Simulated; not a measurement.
# Charge state −2 of O_i (void) in ZnS (F-43m)

Aim: the structure, spin and electronic states of O_i (void) in ZnS (F-43m) with charge −2. The model is a cell of 54 host atoms with 1 O put in.

Calculated with an electronic-structure code; plane-wave PAW DFT, r2SCAN; relaxation and single points of a defect supercell at fixed charge in a uniform background.

**1. The starting structure**

The cell holds 55 atoms: 27 Zn, 27 S and 1 O. Its edges and angles: a = 11.435 Å, b = 11.435 Å, c = 11.435 Å, α = 60.0°, β = 60.0°, γ = 60.0°. It derives from ZnS (space group F-43m). Nearest the centre at fractional (0.083, 0.750, 0.750): O55 at 0.00 Å, Zn17 at 2.33 Å, Zn13 at 2.33 Å, Zn5 at 2.33 Å, Zn35 at 2.33 Å, S52 at 2.70 Å, S48 at 2.70 Å, S54 at 2.70 Å. The cell carries charge −2.

Structure file:

```xyz
55
Lattice="0.0000 8.0855 8.0855 8.0855 0.0000 8.0855 8.0855 8.0855 0.0000" Properties=species:S:1:pos:R:3 pbc="T T T"
Zn    0.0000    0.0000    0.0000
S     4.0427    4.0427    4.0427
Zn    2.6952    2.6952    0.0000
S     6.7379    6.7379    4.0427
Zn    5.3903    5.3903    0.0000
S     9.4331    9.4331    4.0427
Zn    2.6952    0.0000    2.6952
S     6.7379    4.0427    6.7379
Zn    5.3903    2.6952    2.6952
S     9.4331    6.7379    6.7379
Zn    8.0855    5.3903    2.6952
S    12.1282    9.4331    6.7379
Zn    5.3903    0.0000    5.3903
S     9.4331    4.0427    9.4331
Zn    8.0855    2.6952    5.3903
S    12.1282    6.7379    9.4331
Zn   10.7806    5.3903    5.3903
S    14.8234    9.4331    9.4331
Zn    0.0000    2.6952    2.6952
S     4.0427    6.7379    6.7379
Zn    2.6952    5.3903    2.6952
S     6.7379    9.4331    6.7379
Zn    5.3903    8.0855    2.6952
S     9.4331   12.1282    6.7379
Zn    2.6952    2.6952    5.3903
S     6.7379    6.7379    9.4331
Zn    5.3903    5.3903    5.3903
S     9.4331    9.4331    9.4331
Zn    8.0855    8.0855    5.3903
S    12.1282   12.1282    9.4331
Zn    5.3903    2.6952    8.0855
S     9.4331    6.7379   12.1282
Zn    8.0855    5.3903    8.0855
S    12.1282    9.4331   12.1282
Zn   10.7806    8.0855    8.0855
S    14.8234   12.1282   12.1282
Zn    0.0000    5.3903    5.3903
S     4.0427    9.4331    9.4331
Zn    2.6952    8.0855    5.3903
S     6.7379   12.1282    9.4331
Zn    5.3903   10.7806    5.3903
S     9.4331   14.8234    9.4331
Zn    2.6952    5.3903    8.0855
S     6.7379    9.4331   12.1282
Zn    5.3903    8.0855    8.0855
S     9.4331   12.1282   12.1282
Zn    8.0855   10.7806    8.0855
S    12.1282   14.8234   12.1282
Zn    5.3903    5.3903   10.7806
S     9.4331    9.4331   14.8234
Zn    8.0855    8.0855   10.7806
S    12.1282   12.1282   14.8234
Zn   10.7806   10.7806   10.7806
S    14.8234   14.8234   14.8234
O    12.1282    6.7379    6.7379
```

Screening for the image-charge correction: ε∞ = 6.09, ε0 = 9.21, computed on the host (DFPT, PBEsol, on the r2SCAN cell), and a cell off the functional's own equilibrium shifts the ionic part.

The cell's shortest repeat is 11.4 Å.

**2. Geometry, r2SCAN**

Random displacements of about 0.05 Å break the site symmetry at the start, so that the relaxation can reach a distorted minimum if there is one. Forces are taken at one point at (¼, ¼, ¼). The cell holds 2 electrons more than the neutral one, with a uniform background that keeps it neutral on the whole.

qm2.relax/input.yaml reads:

```yaml
crystal:
  lattice:
    - [0.0, 2.69516123, 2.69516123]
    - [2.69516123, 0.0, 2.69516123]
    - [2.69516123, 2.69516123, 0.0]
  atoms:
    - { symbol: Zn, position: [0.0, 0.0, 0.0] }
    - { symbol: S, position: [0.75, 0.75, 0.75] }
  supercell: [3, 3, 3]
  defects: [{ interstitial: { symbol: O, position: [0.083333, 0.75, 0.75] } }]
total_charge: -2
basis:
  ecutwfc: 500
  xc_grid: 2
hamiltonian:
  xc: r2scan
  pseudopotentials: { kind: paw, paw: { folder: soft_1 } }
kpoints:
  mp_grid: { grid: [1, 1, 1], shift: [0.25, 0.25, 0.25] }
scf:
  occupations: { method: fixed }
  max_iter: 60
output:
  forces: true
  charged_corrections: { epsilon: 6.09, static_epsilon: 9.21 }
relax:
  f_tol: 0.02
  max_steps: 80
  random_displacement: { amplitude: 0.05, seed: 3756 }
checkpoint:
  write: "../qm2.relax.run"
  compress: false
  write_wavefunctions: true
  write_every: 100000
```

The run is started by

```bash
> dft run input.yaml --threads 4 --pin off --max-ram 15073MiB --backend cpu --events-out ev --progress --plain --runs-dir out
```

Numbers of over 12 decimals in the logs are rounded to 6 here.

What it wrote:

```text
[... repeated set-up lines and file paths are left out, and long positions are rounded to six places ...]
Engine: dft, aarch64-unknown-linux-gnu
Pseudopotentials: kind: paw
Pseudopotential: Zn, paw, valence charge 12, recommended cutoff 500 eV (meta_gga), soft_1/Zn.paw
Pseudopotential: S, paw, valence charge 6, recommended cutoff 500 eV (meta_gga), soft_1/S.paw
Pseudopotential: O, paw, valence charge 6, recommended cutoff 500 eV (meta_gga), soft_1/O.paw
Functional definition: r2SCAN
  parameter k0 = 0.174
  parameter k1 = 0.065
  parameter a1 = 4.9479
  exchange = r2scan_x(k0 = k0, k1 = k1, a1 = a1)
  correlation = r2scan_c
Crystal: 55 atoms, lattice volume = 1057.178 Å³
Basis set: ecut = 500 eV, 26813 PW (Γ), exchange–correlation on 180×180×180 points (8 copies of the dense FFT grid, shifted against one another)
Bands: 302, of which v1, the nominal top of the filled ones, is band 247 counted from 1 (246 counted from 0)
Symmetry: 1 space group operations
k-points: 1
Non-local potential: Zn, projectors of the file, l = 0: 2, l = 1: 2, l = 2: 3, l = 3: 1
Non-local potential: S, projectors of the file, l = 0: 2, l = 1: 2, l = 2: 1
Non-local potential: O, projectors of the file, l = 0: 2, l = 1: 2, l = 2: 1
PAW form: soft (Blöchl's): semilocal exchange-correlation on the pseudo side does not see the compensation charge
PAW frozen core: Zn, regenerated for the run's functional (the file was generated under x = pbe(κ = 0.804, μ = 0.219515), c = pbe(β = 0.066725))
PAW frozen core: S, regenerated for the run's functional (the file was generated under x = pbe(κ = 0.804, μ = 0.219515), c = pbe(β = 0.066725))
PAW frozen core: O, regenerated for the run's functional (the file was generated under x = pbe(κ = 0.804, μ = 0.219515), c = pbe(β = 0.066725))
PAW one-centre angular grid: Zn, 590 points (default); XC on 160 Gauss nodes
PAW one-centre angular grid: S, 302 points (default); XC on 160 Gauss nodes
PAW one-centre angular grid: O, 302 points (default); XC on 160 Gauss nodes
Initial density: superposition of atomic densities (chi_scale 0.1, normalization cell, long waves kept (reshape's long-wave potential 0.42 eV rms))
Initial wavefunctions: pseudopotential atomic-orbital guess
Functional: x = r2scan, c = r2scan; τ floored in thin density (d = 2e-4 eV/Å³)
SCF iter   1: F=—  HF=-114851.068666 eV  |F-HF|=—  |Δ(HF+E_count)|=         —  Δρ=6.50e-2  dr2=6.93e1  dr2_τ=1.59e0  ethr=3.10e-3  ⟨swp⟩=5.0  Hψ=1111  notcnv=0  defer=49
preconditioner: auto → Resta (q_TF=auto, 2.403 Å⁻¹)  ε∞=5.7  [insulator: Δε(μ)=0.094 eV  Ē_g=11.648 eV  n_scr=258 (ndim 8)  ℏωp=25.4 eV  f_vac=0.000  ε∞_Penn≈5.7]
SCF iter   2: F=—  HF=-114855.415990 eV  |F-HF|=—  |Δ(HF+E_count)|=    4.35e0  Δρ=5.43e-2  dr2=3.06e1  dr2_τ=3.88e0  ethr=3.10e-3  ⟨swp⟩=4.0  Hψ=835  notcnv=0  defer=52
SCF iter   3: F=—  HF=-114850.092291 eV  |F-HF|=—  |Δ(HF+E_count)|=    5.32e0  Δρ=2.57e-2  dr2=7.98e0  dr2_τ=1.20e-1  ethr=3.10e-3  ⟨swp⟩=3.0  Hψ=585  notcnv=0  defer=50
SCF iter   4: F=—  HF=-114850.262558 eV  |F-HF|=—  |Δ(HF+E_count)|=   1.70e-1  Δρ=4.63e-2  dr2=4.08e1  dr2_τ=1.33e0  ethr=1.61e-3  ⟨swp⟩=5.0  Hψ=593  notcnv=0  defer=53  recentre
SCF iter   5: F=—  HF=-114849.543601 eV  |F-HF|=—  |Δ(HF+E_count)|=   7.19e-1  Δρ=1.06e-2  dr2=1.64e0  dr2_τ=3.05e-2  ethr=1.61e-3  ⟨swp⟩=3.0  Hψ=582  notcnv=0  defer=53
SCF iter   6: F=—  HF=-114849.409955 eV  |F-HF|=—  |Δ(HF+E_count)|=   1.34e-1  Δρ=7.12e-3  dr2=9.78e-1  dr2_τ=2.42e-2  ethr=3.32e-4  ⟨swp⟩=2.0  Hψ=332  notcnv=0  defer=53
SCF iter   7: F=—  HF=-114849.293194 eV  |F-HF|=—  |Δ(HF+E_count)|=   1.17e-1  Δρ=3.52e-3  dr2=2.81e-1  dr2_τ=7.03e-3  ethr=1.98e-4  ⟨swp⟩=2.0  Hψ=500  notcnv=0  defer=53
SCF iter   8: F=—  HF=-114849.266547 eV  |F-HF|=—  |Δ(HF+E_count)|=   2.66e-2  Δρ=2.20e-3  dr2=1.12e-1  dr2_τ=2.74e-3  ethr=5.69e-5  ⟨swp⟩=2.0  Hψ=335  notcnv=0  defer=53
SCF iter   9: F=—  HF=-114849.252750 eV  |F-HF|=—  |Δ(HF+E_count)|=   1.38e-2  Δρ=1.22e-3  dr2=2.85e-2  dr2_τ=8.11e-4  ethr=2.28e-5  ⟨swp⟩=3.0  Hψ=259  notcnv=0  defer=53
SCF iter  10: F=—  HF=-114849.249242 eV  |F-HF|=—  |Δ(HF+E_count)|=   3.51e-3  Δρ=5.65e-4  dr2=5.56e-3  dr2_τ=1.60e-4  ethr=5.76e-6  ⟨swp⟩=2.0  Hψ=500  notcnv=0  defer=53
SCF iter  11: F=—  HF=-114849.249192 eV  |F-HF|=—  |Δ(HF+E_count)|=   5.02e-5  Δρ=2.26e-4  dr2=1.13e-3  dr2_τ=2.05e-5  ethr=1.13e-6  ⟨swp⟩=2.0  Hψ=577  notcnv=0  defer=53
SCF iter  12: F=—  HF=-114849.249005 eV  |F-HF|=—  |Δ(HF+E_count)|=   1.87e-4  Δρ=3.88e-5  dr2=2.12e-5  dr2_τ=1.07e-6  ethr=2.29e-7  ⟨swp⟩=3.0  Hψ=501  notcnv=0  defer=53
SCF iter  13: F=-114849.249002 eV  HF=-114849.249004 eV  |F-HF|=1.99e-6  |Δ(HF+E_count)|=   9.88e-7  Δρ=1.65e-5  dr2=1.60e-6  dr2_τ=2.11e-8  ethr=2.02e-9  ⟨swp⟩=6.0  Hψ=1156  notcnv=0
SCF 1 converged in 13 iterations: F = -114849.249002 eV  dr2 = 1.60e-6
  greatest PAW one-centre occupation: 0.988 electrons in one spin orbital (limit 2), on the Zn atom at site 4 (counted from 0), in its partial waves of l = 2
relax step   1: F+E_penalty+E_count = -114849.24900213 eV  Δ(F+E_penalty+E_count) = +0.000e0 eV  max|allowed force component| = 2.207e0 eV/Å  Δτ_max = 0.0000 Å  (13 SCF iters, dr2 threshold 1.00e-5 eV, accepted)
[... the SCF cycles and remarks between the steps are left out from here to the last step ...]
relax step   2: F+E_penalty+E_count = -114851.30523135 eV  Δ(F+E_penalty+E_count) = -2.056e0 eV  max|allowed force component| = 1.180e0 eV/Å  Δτ_max = 0.1555 Å  (7 SCF iters, dr2 threshold 1.00e-4 eV, accepted)
relax step   3: F+E_penalty+E_count = -114852.21895507 eV  Δ(F+E_penalty+E_count) = -9.137e-1 eV  max|allowed force component| = 3.894e-1 eV/Å  Δτ_max = 0.1725 Å  (7 SCF iters, dr2 threshold 8.70e-5 eV, accepted)
relax step   4: F+E_penalty+E_count = -114852.24996556 eV  Δ(F+E_penalty+E_count) = -3.101e-2 eV  max|allowed force component| = 3.516e-1 eV/Å  Δτ_max = 0.1159 Å  (7 SCF iters, dr2 threshold 1.65e-5 eV, accepted)
relax step   5: F+E_penalty+E_count = -114852.30857962 eV  Δ(F+E_penalty+E_count) = -5.861e-2 eV  max|allowed force component| = 2.802e-2 eV/Å  Δτ_max = 0.0518 Å  (7 SCF iters, dr2 threshold 1.35e-5 eV, accepted)
relax step   6: F+E_penalty+E_count = -114852.30783736 eV  Δ(F+E_penalty+E_count) = +7.423e-4 eV  max|allowed force component| = 3.381e-2 eV/Å  Δτ_max = 0.0164 Å  (7 SCF iters, rejected (line search))
SCF iter   1: F=—  HF=-114852.304443 eV  |F-HF|=—  |Δ(HF+E_count)|=         —  Δρ=3.59e-4  dr2=8.91e-4  dr2_τ=4.22e-3  ethr=1.86e-6  ⟨swp⟩=5.0  Hψ=764  notcnv=0  defer=53
SCF iter   2: F=—  HF=-114852.308184 eV  |F-HF|=—  |Δ(HF+E_count)|=   3.74e-3  Δρ=1.99e-4  dr2=2.04e-4  dr2_τ=7.67e-6  ethr=1.80e-7  ⟨swp⟩=3.0  Hψ=596  notcnv=0  defer=53
SCF iter   3: F=—  HF=-114852.308251 eV  |F-HF|=—  |Δ(HF+E_count)|=   6.76e-5  Δρ=7.60e-5  dr2=4.21e-5  dr2_τ=9.08e-7  ethr=4.13e-8  ⟨swp⟩=2.0  Hψ=482  notcnv=0  defer=53
SCF iter   4: F=—  HF=-114852.308911 eV  |F-HF|=—  |Δ(HF+E_count)|=   6.60e-4  Δρ=3.14e-5  dr2=6.71e-6  dr2_τ=8.07e-8  ethr=8.52e-9  ⟨swp⟩=2.0  Hψ=494  notcnv=0  defer=49
SCF iter   5: F=—  HF=-114852.308909 eV  |F-HF|=—  |Δ(HF+E_count)|=   2.41e-6  Δρ=9.39e-6  dr2=1.36e-6  dr2_τ=1.83e-8  ethr=1.36e-9  ⟨swp⟩=2.0  Hψ=472  notcnv=0  defer=49
SCF iter   6: F=-114852.308909 eV  HF=-114852.308909 eV  |F-HF|=3.20e-10  |Δ(HF+E_count)|=   1.23e-7  Δρ=2.18e-6  dr2=6.49e-8  dr2_τ=1.95e-9  ethr=2.02e-11  ⟨swp⟩=4.0  Hψ=1284  notcnv=0
SCF 7 converged in 6 iterations: F = -114852.308909 eV  dr2 = 6.49e-8
relax step   7: F+E_penalty+E_count = -114852.30890890 eV  Δ(F+E_penalty+E_count) = -3.293e-4 eV  max|allowed force component| = 8.980e-3 eV/Å  Δτ_max = 0.0082 Å  (6 SCF iters, accepted)
NSCF: frozen V_eff on 1 k-points
the band table was solved once a step of the walk had ended and its energy, with any forces and stress, was formed, with the checks that follow a solve (1326 applications of the Hamiltonian). They found nothing against the state; [...]
iter 1 solved again at ethr=1.31e-11 eV; its pass at ethr=3.10e-3 eV (dr2=6.49e-8 eV) is discarded
SCF iter   1: F=—  HF=-114852.308909 eV  |F-HF|=—  |Δ(HF+E_count)|=         —  Δρ=2.18e-6  dr2=6.47e-8  dr2_τ=1.94e-9  ethr=1.31e-11  ⟨swp⟩=1.0  Hψ=841  notcnv=0
SCF iter   2: F=-114852.308909 eV  HF=-114852.308909 eV  |F-HF|=3.52e-9  |Δ(HF+E_count)|=   8.31e-9  Δρ=1.22e-6  dr2=2.80e-8  dr2_τ=3.74e-10  ethr=1.31e-11  ⟨swp⟩=4.0  Hψ=909  notcnv=0
SCF 8 converged in 2 iterations: F = -114852.308909 eV  dr2 = 2.80e-8
NSCF: frozen V_eff on 1 k-points
the band table was solved once a step of the walk had ended and its energy, with any forces and stress, was formed, with the checks that follow a solve (916 applications of the Hamiltonian). They found nothing against the state; [...]
SCF converged after 2 iterations
Free energy (F): -114852.308909 eV
Harris-Foulkes:  -114852.308909 eV  (|F-HF|=3.52e-9)
Internal energy: -114852.308909 eV  (E = F + TS)
E sigma→0 (E₀):  -114852.308909 eV
Fermi energy:    6.079459 eV
--- Per-component energies (eV) ---
  E_band       = 9.649757
  E_kinetic    = 7014.319131
  E_local      = -62232.073257  (includes V_loc(G=0)·N_el)
  E_nonlocal   = 23311.932011
  E_hartree    = 23882.682562
  E_xc         = -4251.068045
  E_vxc        = -3927.564295  (∫ρ·V_xc dr)
  E_paw        = -68575.635241  (= ΣΔE_a)
  E_vpaw       = -12114.196978  (= ΣTr[D̂ρ^β])
  E_aug_tail   = 0.002188  (compensation charges beyond the density's cutoff)
  E_vtau       = 191.866452  (kinetic-family band-sum trace: ∫τ·v_τ [+ j·A + Jᵃ·Aᵃ] dr)
  E_ewald      = -33994.541961
  E_core_change = -7.926298  (= ΣΔE_core)
  E_smearing   = -0.000000  (= −TS)
  E_closure    = -0.000000  (closes the sum)
  E_deformation_potential = -24.017853  (in the stress; not in F)
  Σ components = -114852.308909   (vs F -114852.308909, Δ=0.00e0)
--- Forces (eV/Å), atoms counted from 1 ---
  atom   1  Zn     0.00599033     0.00037264    -0.00447396
  atom   2  S     -0.00568371     0.00098112     0.00444725
  [... 2 atoms left out ...]
  atom   5  Zn     0.00337211     0.00189436    -0.00495113
  [... 4 atoms left out ...]
  atom  10  S     -0.00115723     0.00114349     0.00218107
  [... 2 atoms left out ...]
  atom  13  Zn     0.00180079    -0.00238895    -0.00087797
  [... 2 atoms left out ...]
  atom  16  S     -0.00215176    -0.00047646     0.00510384
  atom  17  Zn     0.00386092     0.00091153    -0.00267015
  [... 17 atoms left out ...]
  atom  35  Zn     0.00142250     0.00286855    -0.00063492
  [... 12 atoms left out ...]
  atom  48  S      0.00000900    -0.00020024     0.00420082
  [... 3 atoms left out ...]
  atom  52  S     -0.00018228    -0.00102153     0.00137920
  [... 1 atom left out ...]
  atom  54  S     -0.00236254    -0.00151065     0.00308832
  atom  55  O      0.00100209    -0.00028860    -0.00336850
  max |Σ_I F_I| component: 1.88e-4 eV/Å
--- Charged-cell corrections in eV (Makov–Payne, q = -2.000 e, ε = 9.210) ---
  F (periodic)     = -114852.308909  (uncorrected; the corrections below are reported, never added to it)
  E_corr1          = +0.886569  (monopole, q²α_M/2εL)
  F Makov-Payne    = -114851.422340  (F + E_corr1; no measured alignment; for a localised charge, not one spread in a band: unchecked)
  no potential alignment in this run, which stands beside a crystal: run the host's input off dft write-host-input, and read the two finished runs by dft place-levels (neither reads a slab, a wire or a sheet, whose cell leaves a vacuum)
--- Band table (eV) ---
  k-point 0: bands = ["-11.8533", "-8.0393", "-7.6552", "-7.4800", [... 294 left out ...] "13.0101", "13.0156", "13.0705", "13.0741"]
--- Relaxed structure (7 steps of the walk, 6 accepted, 0 SCFs on fresh bases) ---
  F+E_penalty+E_count = -114852.30890890 eV   max|allowed force component| = 8.980e-3 eV/Å
  atoms:
    - { symbol: Zn, position: [-0.001542, 0.001817, 0.001677] }
    - { symbol: S, position: [0.248600, 0.250698, 0.250582] }
    [... 2 atoms left out ...]
    - { symbol: Zn, position: [0.012243, -0.038071, 0.678353] }
    [... 4 atoms left out ...]
    - { symbol: S, position: [0.262918, 0.571084, 0.570893] }
    [... 2 atoms left out ...]
    - { symbol: Zn, position: [0.012243, 0.678618, -0.038363] }
    [... 2 atoms left out ...]
    - { symbol: S, position: [0.261540, 0.928106, 0.570969] }
    - { symbol: Zn, position: [0.012275, 0.678656, 0.678385] }
    [... 17 atoms left out ...]
    - { symbol: Zn, position: [0.295433, 0.678627, 0.678412] }
    [... 12 atoms left out ...]
    - { symbol: S, position: [0.904710, 0.571088, 0.929267] }
    [... 3 atoms left out ...]
    - { symbol: S, position: [0.904711, 0.929407, 0.570892] }
    [... 1 atom left out ...]
    - { symbol: S, position: [0.904772, 0.927937, 0.927928] }
    - { symbol: O, position: [0.083028, 0.749451, 0.749151] }
```

Elapsed: 3.1 min, on 4 threads of Arm Neoverse V2, shared host; peak memory 2.9 GiB.

The steps of the relaxation:

| step | energy less that of the first step (eV) | largest force component (eV/Å) |
| --- | --- | --- |
| 1 | 0.0000 | 2.2066 |
| 2 | -2.0562 | 1.1799 |
| 3 | -2.9700 | 0.3894 |
| 4 | -3.0010 | 0.3516 |
| 5 | -3.0596 | 0.0280 |
| 6 | -3.0588 | 0.0338 |
| 7 | -3.0599 | 0.0090 |

Relaxation step 6 was tried and not accepted.

The atoms that moved most (Å, from the sites as typed, ahead of the random displacement, the mean shift of all atoms taken out):

| atom | dx | dy | dz | length |
| --- | --- | --- | --- | --- |
| Zn13 | -0.211 | -0.210 | 0.196 | 0.356 |
| Zn35 | 0.194 | -0.210 | -0.210 | 0.355 |
| Zn5 | -0.211 | 0.194 | -0.209 | 0.355 |
| Zn17 | 0.194 | 0.195 | 0.196 | 0.338 |
| S10 | -0.197 | 0.005 | 0.005 | 0.197 |
| S52 | 0.005 | -0.196 | 0.006 | 0.196 |
| S48 | 0.005 | 0.006 | -0.196 | 0.196 |
| S16 | -0.005 | -0.006 | 0.186 | 0.186 |

The largest force component ends at 0.0090 eV/Å, within the tolerance of 0.02 eV/Å. The energy fell by 3.06 eV, counted from the randomly displaced start.

Neighbours of O55 at the end:

| atom | distance (Å) |
| --- | --- |
| Zn17 | 1.982 |
| Zn35 | 1.983 |
| Zn5 | 1.984 |
| Zn13 | 1.984 |
| S52 | 2.883 |
| S10 | 2.884 |
| S48 | 2.884 |
| S16 | 2.888 |
| S54 | 2.889 |
| S12 | 2.889 |

(Continued in part 2 of 2.)

[Logs are printed without paths, hosts, clocks, repeated set-up lines and the standing remarks that a program may print on its own settings, such as how far it seeks lower states.]

[Hosts, paths, dates, database ids (printed as entryN), source tags and the programs' standing remarks are cut or masked in the printed files.]

[A defect's name tells the site on which it was built; relaxed atoms can leave that site.]

[For some hosts the program warned that the k-mesh of the response run may be too coarse for force constants and the static dielectric constant; such warnings are not shown here.]
